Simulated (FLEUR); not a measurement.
## GdOF: parallel and opposed starts

Does GdOF prefer parallel or opposed moments?

Program: FLEUR MaX-R8.1. Level of theory: PBE with U = 6 eV on Gd f; all-electron FLAPW, Dirac cores, scalar-relativistic bands. Results are calculated unless marked as measured.

## (1) Set-up

Symmetry: R-3m, No. 166, trigonal system. The conventional cell has a = 3.861 Å, b = 3.861 Å, c = 19.259 Å, α = 90.00°, β = 90.00°, γ = 120.00°. Nearest to Gd lie 4 O at 2.30 to 2.31 Å and 4 F at 2.47 Å. O has 4 Gd at 2.30 to 2.31 Å nearest. Nearest to F lie 4 Gd at 2.47 Å. Farther neighbours and most contacts between anions are not listed.

Coordinates:

```cif
data_structure
_symmetry_space_group_name_H-M 'R-3m:H'
_symmetry_Int_Tables_number 166
_cell_length_a 3.8607
_cell_length_b 3.8607
_cell_length_c 19.2592
_cell_angle_alpha 90.000
_cell_angle_beta 90.000
_cell_angle_gamma 120.000
_cell_volume 248.61
loop_
_atom_site_label
_atom_site_type_symbol
_atom_site_symmetry_multiplicity
_atom_site_Wyckoff_symbol
_atom_site_fract_x
_atom_site_fract_y
_atom_site_fract_z
_atom_site_occupancy
Gd1 Gd 6 c 0.00000 0.00000 0.24153 1
O1 O 6 c 0.00000 0.00000 0.12183 1
F1 F 6 c 0.33333 0.66667 0.03662 1
```

The cell comes from a database of computed structures and need not be the stable phase.

## (2) Order 1, typed as ferro ++

The parallel start comes first: it shows whether parallel moments hold. A Hubbard U acts on the open shell, since semilocal functionals spread its electrons too much.

The file n_mmp_mat seeds the f occupations with whole cubic orbitals by Hund's first rule, so that the U acts from the first pass. inpgen writes inp.xml from crystal.txt; cutoffs, mixing, functional, smearing and local orbitals are then set in the file. The k list default-1 (kpts.xml, not shown) is a Γ-centred 6×6×6 mesh; where the ranks do not divide the number of points, some are split in two of half the weight.

File inp.xml:

```
<?xml version="1.0" encoding="UTF-8" standalone="no"?>
<fleurInput fleurInputVersion="0.39">
   <comment>
      GdOF
   </comment>
   <calculationSetup>
      <cutoffs Kmax="3.92" Gmax="11.8" GmaxXC="11.8" numbands="0"/>
      <scfLoop itmax="130" minDistance="0.0001" maxIterBroyd="15" imix="Anderson" alpha="0.05" precondParam="0.0" spinf="2.0" sdNocoIR="T"/>
      <coreElectrons ctail="T" frcor="F" kcrel="0" coretail_lmax="0"/>
      <xcFunctional name="pbe" relativisticCorrections="F"/>
      <magnetism jspins="2"/>
      <soc l_soc="F" theta="0.0" phi="0.0" spav="F"/>
      <expertModes spex="0" secvar="F"/>
      <geometryOptimization l_f="F" forcealpha="1.0" forcemix="BFGS" epsdisp="0.00001" epsforce="0.00001"/>
      <ldaU l_linMix="F" mixParam="0.05" spinf="1.0"/>
   </calculationSetup>
   <cell>
      <bzIntegration valenceElectrons="62.0" mode="hist" fermiSmearingEnergy="0.00183747">
         <kPointListSelection listName="default-1"/>
         <xi:include xmlns:xi="http://www.w3.org/2001/XInclude" href="kpts.xml"> </xi:include>
      </bzIntegration>
      <xi:include xmlns:xi="http://www.w3.org/2001/XInclude" href="sym.xml"> </xi:include>
      <bulkLattice scale="1.0">
         <bravaisMatrix>
            <row-1>    3.6478717315880766     2.1060997262013488    12.1315391094746392</row-1>
            <row-2>   -3.6478717315880766     2.1060997262013488    12.1315391094746392</row-2>
            <row-3>    0.0000000000000000    -4.2121994524026976    12.1315391094746392</row-3>
         </bravaisMatrix>
      </bulkLattice>
   </cell>
   <atomSpecies>
      <species name="Gadolinium7.001" element="Gd" atomicNumber="64">
         <mtSphere radius="2.71" gridPoints="895" logIncrement="0.015"/>
         <atomicCutoffs lmax="10" lnonsphr="8"/>
         <electronConfig flipSpins="F">
            <coreConfig>(1s1/2) (2s1/2) (2p1/2) (2p3/2) (3s1/2) (3p1/2) (3p3/2) (4s1/2) (3d3/2) (3d5/2) (4p1/2) (4p3/2) (4d3/2) (4d5/2)</coreConfig>
            <valenceConfig>(5s1/2) (5p1/2) (5p3/2) (6s1/2) (4f5/2) (4f7/2) (5d3/2) (5d5/2)</valenceConfig>
            <stateOccupation state="(4f5/2)" spinUp="2.5005" spinDown="0.4995"/>
            <stateOccupation state="(4f7/2)" spinUp="4.0" spinDown="0.0"/>
            <stateOccupation state="(5d3/2)" spinUp="0.4" spinDown="0.0"/>
            <stateOccupation state="(5d5/2)" spinUp="0.6" spinDown="0.0"/>
         </electronConfig>
         <energyParameters s="6" p="6" d="5" f="4"/>
         <ldaU l="3" U="6.0" J="0.0" l_amf="F"/>
         <lo type="SCLO" l="0" n="5" eDeriv="0"/>
         <lo type="SCLO" l="1" n="5" eDeriv="0"/>
      </species>
      <species name="Oxygen (O)" element="O" atomicNumber="8">
         <mtSphere radius="1.53" gridPoints="507" logIncrement="0.021"/>
         <atomicCutoffs lmax="6" lnonsphr="4"/>
         <electronConfig flipSpins="F">
            <coreConfig>(1s1/2)</coreConfig>
            <valenceConfig>(2s1/2) (2p1/2) (2p3/2)</valenceConfig>
            <stateOccupation state="(2p1/2)" spinUp="0.666667" spinDown="0.666667"/>
            <stateOccupation state="(2p3/2)" spinUp="1.333333" spinDown="1.333333"/>
         </electronConfig>
         <energyParameters s="2" p="2" d="3" f="4"/>
      </species>
      <species name="Fluorine (F)" element="F" atomicNumber="9">
         <mtSphere radius="1.84" gridPoints="609" logIncrement="0.018"/>
         <atomicCutoffs lmax="8" lnonsphr="6"/>
         <electronConfig flipSpins="F">
            <coreConfig>(1s1/2)</coreConfig>
            <valenceConfig>(2s1/2) (2p1/2) (2p3/2)</valenceConfig>
            <stateOccupation state="(2p1/2)" spinUp="0.833333" spinDown="0.833333"/>
            <stateOccupation state="(2p3/2)" spinUp="1.666667" spinDown="1.666667"/>
         </electronConfig>
         <energyParameters s="2" p="2" d="3" f="4"/>
      </species>
   </atomSpecies>
   <atomGroups>
      <atomGroup species="Gadolinium7.001">
         <relPos label="                   1">.2415341300 .2415341300 .2415341300</relPos>
         <relPos label="                   2">-.2415341300 -.2415341300 -.2415341300</relPos>
         <force calculate="T" relaxXYZ="TTT"/>
      </atomGroup>
      <atomGroup species="Oxygen (O)">
         <relPos label="                   3">.1218324600 .1218324600 .1218324600</relPos>
         <relPos label="                   4">-.1218324600 -.1218324600 -.1218324600</relPos>
         <force calculate="T" relaxXYZ="TTT"/>
      </atomGroup>
      <atomGroup species="Fluorine (F)">
         <relPos label="                   5">.3699505700 .3699505700 .3699505700</relPos>
         <relPos label="                   6">-.3699505700 -.3699505700 -.3699505700</relPos>
         <force calculate="T" relaxXYZ="TTT"/>
      </atomGroup>
   </atomGroups>
   <output dos="F" band="F" slice="F">
      <bandDOS minEnergy="-.5*Htr" maxEnergy="0.5*Htr" sigma="0.015" storeEVData="T"/>
      <plotting iplot="0" polar="F">
         <plot TwoD="T" vec1="  1.0  0.0  0.0" vec2="  0.0  1.0  0.0" vec3="  0.0  0.0  1.0" zero="  0.0  0.0  0.0" file="plot"/>
      </plotting>
      <moessbauerParams electricFieldGradient="F" isomerShift="F" coreHyperfine="F" valenceHyperfine="F"/>
   </output>
</fleurInput>
```

File crystal.txt:

```
GdOF
&input film=F cartesian=F /
1.93037058868  1.11449997901  6.41973403000
-1.93037058868  1.11449997901  6.41973403000
0.00000000000  -2.22899995802  6.41973403000
1.8897261246
1.0 1.0 1.0

6
64 0.24153413000  0.24153413000  0.24153413000 : 7.001
64 0.75846587000  0.75846587000  0.75846587000 : 7.001
8 0.12183246000  0.12183246000  0.12183246000
8 0.87816754000  0.87816754000  0.87816754000
9 0.36995057000  0.36995057000  0.36995057000
9 0.63004943000  0.63004943000  0.63004943000

&kpt div1=6 div2=6 div3=6 gamma=T /
```

The run is started by

```bash
$ OMP_NUM_THREADS=1 inpgen -f crystal.txt > inpgen.log  # inp.xml is then edited as shown
$ OMP_NUM_THREADS=1 mpirun -n 4 fleur_MPI > fleur.log
```

The program printed:

```text
Welcome to FLEUR        (www.flapw.de)
      MaX-Release 8.1          (www.max-centre.eu)

 ========== k-point set info ==========
 Selected k-point list: default-1
 k-point list type: mesh
 6 x 6 x 6
 Number of k points: 32

 ------------Calculation Setup---------------------------
 Number of MPI-tasks      :            4
 Number of PE/node        :            4
 Number of OMP-threads    :            1
 k-points in parallel     :            4
 pe's per k-point         :            1
 No of k-point loops      :            8
 Eigenvalue solver        :       lapack
 Number of basis functions:          618
 Approximate size of matrices (H+S) per k-point:         0.006 GB
 --------------------------------------------------------
 Iteration:     1   Distance:      24.75042177 me/bohr^3
 Iteration:     2   Distance:      23.74084413 me/bohr^3
 Iteration:     3   Distance:      16.53646142 me/bohr^3
 Iteration:     4   Distance:      13.22523277 me/bohr^3
 Iteration:     5   Distance:       4.91702273 me/bohr^3
 Iteration:     6   Distance:       0.85832336 me/bohr^3
 Iteration:     7   Distance:       1.06485224 me/bohr^3
 Iteration:     8   Distance:       0.49106258 me/bohr^3
 Iteration:     9   Distance:       0.37945254 me/bohr^3
 Iteration:    10   Distance:       0.07615203 me/bohr^3
 Iteration:    11   Distance:       0.03407825 me/bohr^3
 Iteration:    12   Distance:       0.01903442 me/bohr^3
 Iteration:    13   Distance:       0.01220011 me/bohr^3
 Iteration:    14   Distance:       0.00467763 me/bohr^3
 Iteration:    15   Distance:       0.00236773 me/bohr^3
 Iteration:    16   Distance:       0.00211805 me/bohr^3
 Iteration:    17   Distance:       0.00165191 me/bohr^3
 Iteration:    18   Distance:       0.00050259 me/bohr^3
 Iteration:    19   Distance:       0.00035709 me/bohr^3
 Iteration:    20   Distance:       0.00006932 me/bohr^3

 ********************************************************************
 Run finished successfully
 Stop message:
   all done
 ********************************************************************

--- out.xml (last complete iteration) ---
<iteration numberForCurrentRun="   20" overallNumber="   20">
         [... left out ...]
         <bandgap value="4.7439688878" units="eV"/>
         <sumValenceSingleParticleEnergies value="-10.0445982454" units="Htr"/>
         <FermiEnergy value="0.2314642898" units="Htr"/>
         <valenceDensity>
            <mtCharges spin="1">
               <mtCharge atomType="1" total="11.4641216" s="1.0616153" p="2.9926290" d="0.3660054" f="7.0195470"/>
               <mtCharge atomType="2" total="2.4735036" s="0.7593669" p="1.7108627" d="0.0027187" f="0.0004588"/>
               <mtCharge atomType="3" total="3.3995386" s="0.9333231" p="2.4598179" d="0.0049938" f="0.0010904"/>
            </mtCharges>
            <mtCharges spin="2">
               <mtCharge atomType="1" total="4.4661319" s="1.0545437" p="2.9706578" d="0.3200840" f="0.0962715"/>
               <mtCharge atomType="2" total="2.5026905" s="0.7624726" p="1.7375366" d="0.0022687" f="0.0003507"/>
               <mtCharge atomType="3" total="3.4070771" s="0.9337866" p="2.4677577" d="0.0044198" f="0.0008924"/>
            </mtCharges>
            <spinDependentCharge spin="1" total="38.0000000" interstitial="3.3256725" mtSpheres="34.6743275"/>
            <spinDependentCharge spin="2" total="24.0000000" interstitial="3.2482010" mtSpheres="20.7517990"/>
            <totalCharge value="62.0000000000"/>
         </valenceDensity>
         [... left out ...]
         <allElectronCharges>
            <spinDependentCharge spin="1" total="88.0000000" interstitial="3.3256885" mtSpheres="84.6743115"/>
            <spinDependentCharge spin="2" total="74.0000000" interstitial="3.2482211" mtSpheres="70.7517789"/>
            <totalCharge value="161.9999999844"/>
         </allElectronCharges>
         <magneticMomentsInMTSpheres units="muBohr">
            <globalMagMoment atomType="1" vec="0.00000   0.00000   6.99799"/>
            <localMagMoment atomType="1" vec="0.00000   0.00000   6.99799"/>
            <globalMagMoment atomType="2" vec="0.00000   0.00000  -0.02919"/>
            <localMagMoment atomType="2" vec="0.00000   0.00000  -0.02919"/>
            <globalMagMoment atomType="3" vec="0.00000   0.00000  -0.00754"/>
            <localMagMoment atomType="3" vec="0.00000   0.00000  -0.00754"/>
         </magneticMomentsInMTSpheres>
         <moessbauerParams unitsHFF="kG" unitsIS="e/bohr^3" unitsEFG="Htr/bohr^2">
         </moessbauerParams>
         <totalEnergy value="   -22911.8972261484" units="Htr">
            <sumOfEigenvalues value="   -14054.7560424283">
               <coreElectrons value="-14044.7114441828"/>
               <valenceElectrons value="-10.0445982454"/>
            </sumOfEigenvalues>
            <densityCoulombPotentialIntegral value="-38304.1985958954"/>
            <densityEffectivePotentialIntegral value="-39007.9389811096"/>
            <chargeDenXCDenIntegral value="-538.9724700690"/>
            <FockExchangeEnergyValence value="0.0000000000"/>
            <FockExchangeEnergyCore value="0.0000000000"/>
            <atomTypeDependentContributions atomType="1">
               <electronNucleiInteractionDifferentMTs value="27683.3169776255"/>
               <MadelungTerm value="-65.2303658046"/>
            </atomTypeDependentContributions>
            <atomTypeDependentContributions atomType="2">
               <electronNucleiInteractionDifferentMTs value="175.3819716166"/>
               <MadelungTerm value="-7.5820720724"/>
            </atomTypeDependentContributions>
            <atomTypeDependentContributions atomType="3">
               <electronNucleiInteractionDifferentMTs value="239.9192463039"/>
               <MadelungTerm value="-4.1303388685"/>
            </atomTypeDependentContributions>
            <dftUCorrection value="-1.5525754786"/>
            <tkbTimesEntropy value="0.0000000000"/>
            <freeEnergy value="-22911.8972261484"/>
            <extrapolationTo0K value="-22911.8972261484"/>
         </totalEnergy>
         <ldaUDensityMatrix>
            <densityMatrixFor spin="1" atomType="1" uIndex="1" l="3" U="6.00000000" J="0.00000000">
               (+1.00401,+0.00000) (+0.00000,+0.00000) (+0.00000,+0.00000) (+0.00000,+0.00544) (+0.00000,+0.00000) (+0.00000,+0.00000) (+0.00424,+0.00000)
               (+0.00000,+0.00000) (+1.00053,+0.00000) (+0.00000,+0.00000) (+0.00000,+0.00000) (+0.00000,-0.00054) (+0.00000,+0.00000) (+0.00000,+0.00000)
               (+0.00000,+0.00000) (+0.00000,+0.00000) (+1.00009,+0.00000) (+0.00000,+0.00000) (+0.00000,+0.00000) (+0.00000,+0.00054) (+0.00000,+0.00000)
               (+0.00000,-0.00544) (+0.00000,+0.00000) (+0.00000,+0.00000) (+1.01028,+0.00000) (+0.00000,+0.00000) (+0.00000,+0.00000) (+0.00000,-0.00544)
               (+0.00000,+0.00000) (+0.00000,+0.00054) (+0.00000,+0.00000) (+0.00000,+0.00000) (+1.00009,+0.00000) (+0.00000,+0.00000) (+0.00000,+0.00000)
               (+0.00000,+0.00000) (+0.00000,+0.00000) (+0.00000,-0.00054) (+0.00000,+0.00000) (+0.00000,+0.00000) (+1.00053,+0.00000) (+0.00000,+0.00000)
               (+0.00424,+0.00000) (+0.00000,+0.00000) (+0.00000,+0.00000) (+0.00000,+0.00544) (+0.00000,+0.00000) (+0.00000,+0.00000) (+1.00401,+0.00000)
            </densityMatrixFor>
            <densityMatrixFor spin="2" atomType="1" uIndex="1" l="3" U="6.00000000" J="0.00000000">
               (+0.01574,+0.00000) (+0.00000,+0.00000) (+0.00000,+0.00000) (+0.00000,+0.00818) (+0.00000,+0.00000) (+0.00000,+0.00000) (+0.00682,+0.00000)
               (+0.00000,+0.00000) (+0.00995,+0.00000) (+0.00000,+0.00000) (+0.00000,+0.00000) (+0.00000,-0.00118) (+0.00000,+0.00000) (+0.00000,+0.00000)
               (+0.00000,+0.00000) (+0.00000,+0.00000) (+0.00966,+0.00000) (+0.00000,+0.00000) (+0.00000,+0.00000) (+0.00000,+0.00118) (+0.00000,+0.00000)
               (+0.00000,-0.00818) (+0.00000,+0.00000) (+0.00000,+0.00000) (+0.02557,+0.00000) (+0.00000,+0.00000) (+0.00000,+0.00000) (+0.00000,-0.00818)
               (+0.00000,+0.00000) (+0.00000,+0.00118) (+0.00000,+0.00000) (+0.00000,+0.00000) (+0.00966,+0.00000) (+0.00000,+0.00000) (+0.00000,+0.00000)
               (+0.00000,+0.00000) (+0.00000,+0.00000) (+0.00000,-0.00118) (+0.00000,+0.00000) (+0.00000,+0.00000) (+0.00995,+0.00000) (+0.00000,+0.00000)
               (+0.00682,+0.00000) (+0.00000,+0.00000) (+0.00000,+0.00000) (+0.00000,+0.00818) (+0.00000,+0.00000) (+0.00000,+0.00000) (+0.01574,+0.00000)
            </densityMatrixFor>
         </ldaUDensityMatrix>
         <ldaUDensityMatrixConvergence>
            <distance spin="1" distance="0.000000"/>
            <distance spin="2" distance="0.000001"/>
         </ldaUDensityMatrixConvergence>
         <densityConvergence units="me/bohr^3">
            <chargeDensity spin="1" distance="0.0000477245"/>
            <chargeDensity spin="2" distance="0.0000410997"/>
            <overallChargeDensity distance="0.0000693206"/>
            <spinDensity distance="0.0000559311"/>
         </densityConvergence>
      </iteration>
```

Elapsed: 78 s, on 4 MPI ranks of Arm Neoverse V1, shared host; peak memory 0.36 GiB; 5.2 min of CPU time.

Spin moment in the muffin-tin sphere by atom:

```
atom  spin moment in the muffin-tin sphere (μB)
 Gd1                                       7.00
 Gd2                                       7.00
  O3                                      -0.03
  O4                                      -0.03
  F5                                      -0.01
  F6                                      -0.01
```

This step gave:

```
free energy                                                       : -623464.4850 eV
program's band gap on this mesh (in a metal only a level spacing) : 4.744 eV
magnetization                                                     : 14 μB
final state                                                       : ferromagnetic
```

After 20 cycles the largest moment stands at 7.00 μB.

(Continued in part 2 of 3.)

[Logs and program files are shortened in this print: banners, set-up blocks, solver, clock and traceback lines can be left out without a mark of their own.]

[Logs are printed without paths, hosts, clocks, repeated set-up lines and the standing remarks that a program may print on its own settings, such as how far it seeks lower states.]

[Hosts, paths, dates, database ids (printed as entryN), source tags and the programs' standing remarks are cut or masked in the printed files.]

[Where a cell is said to come from a database of computed structures, the database is the Materials Project.]
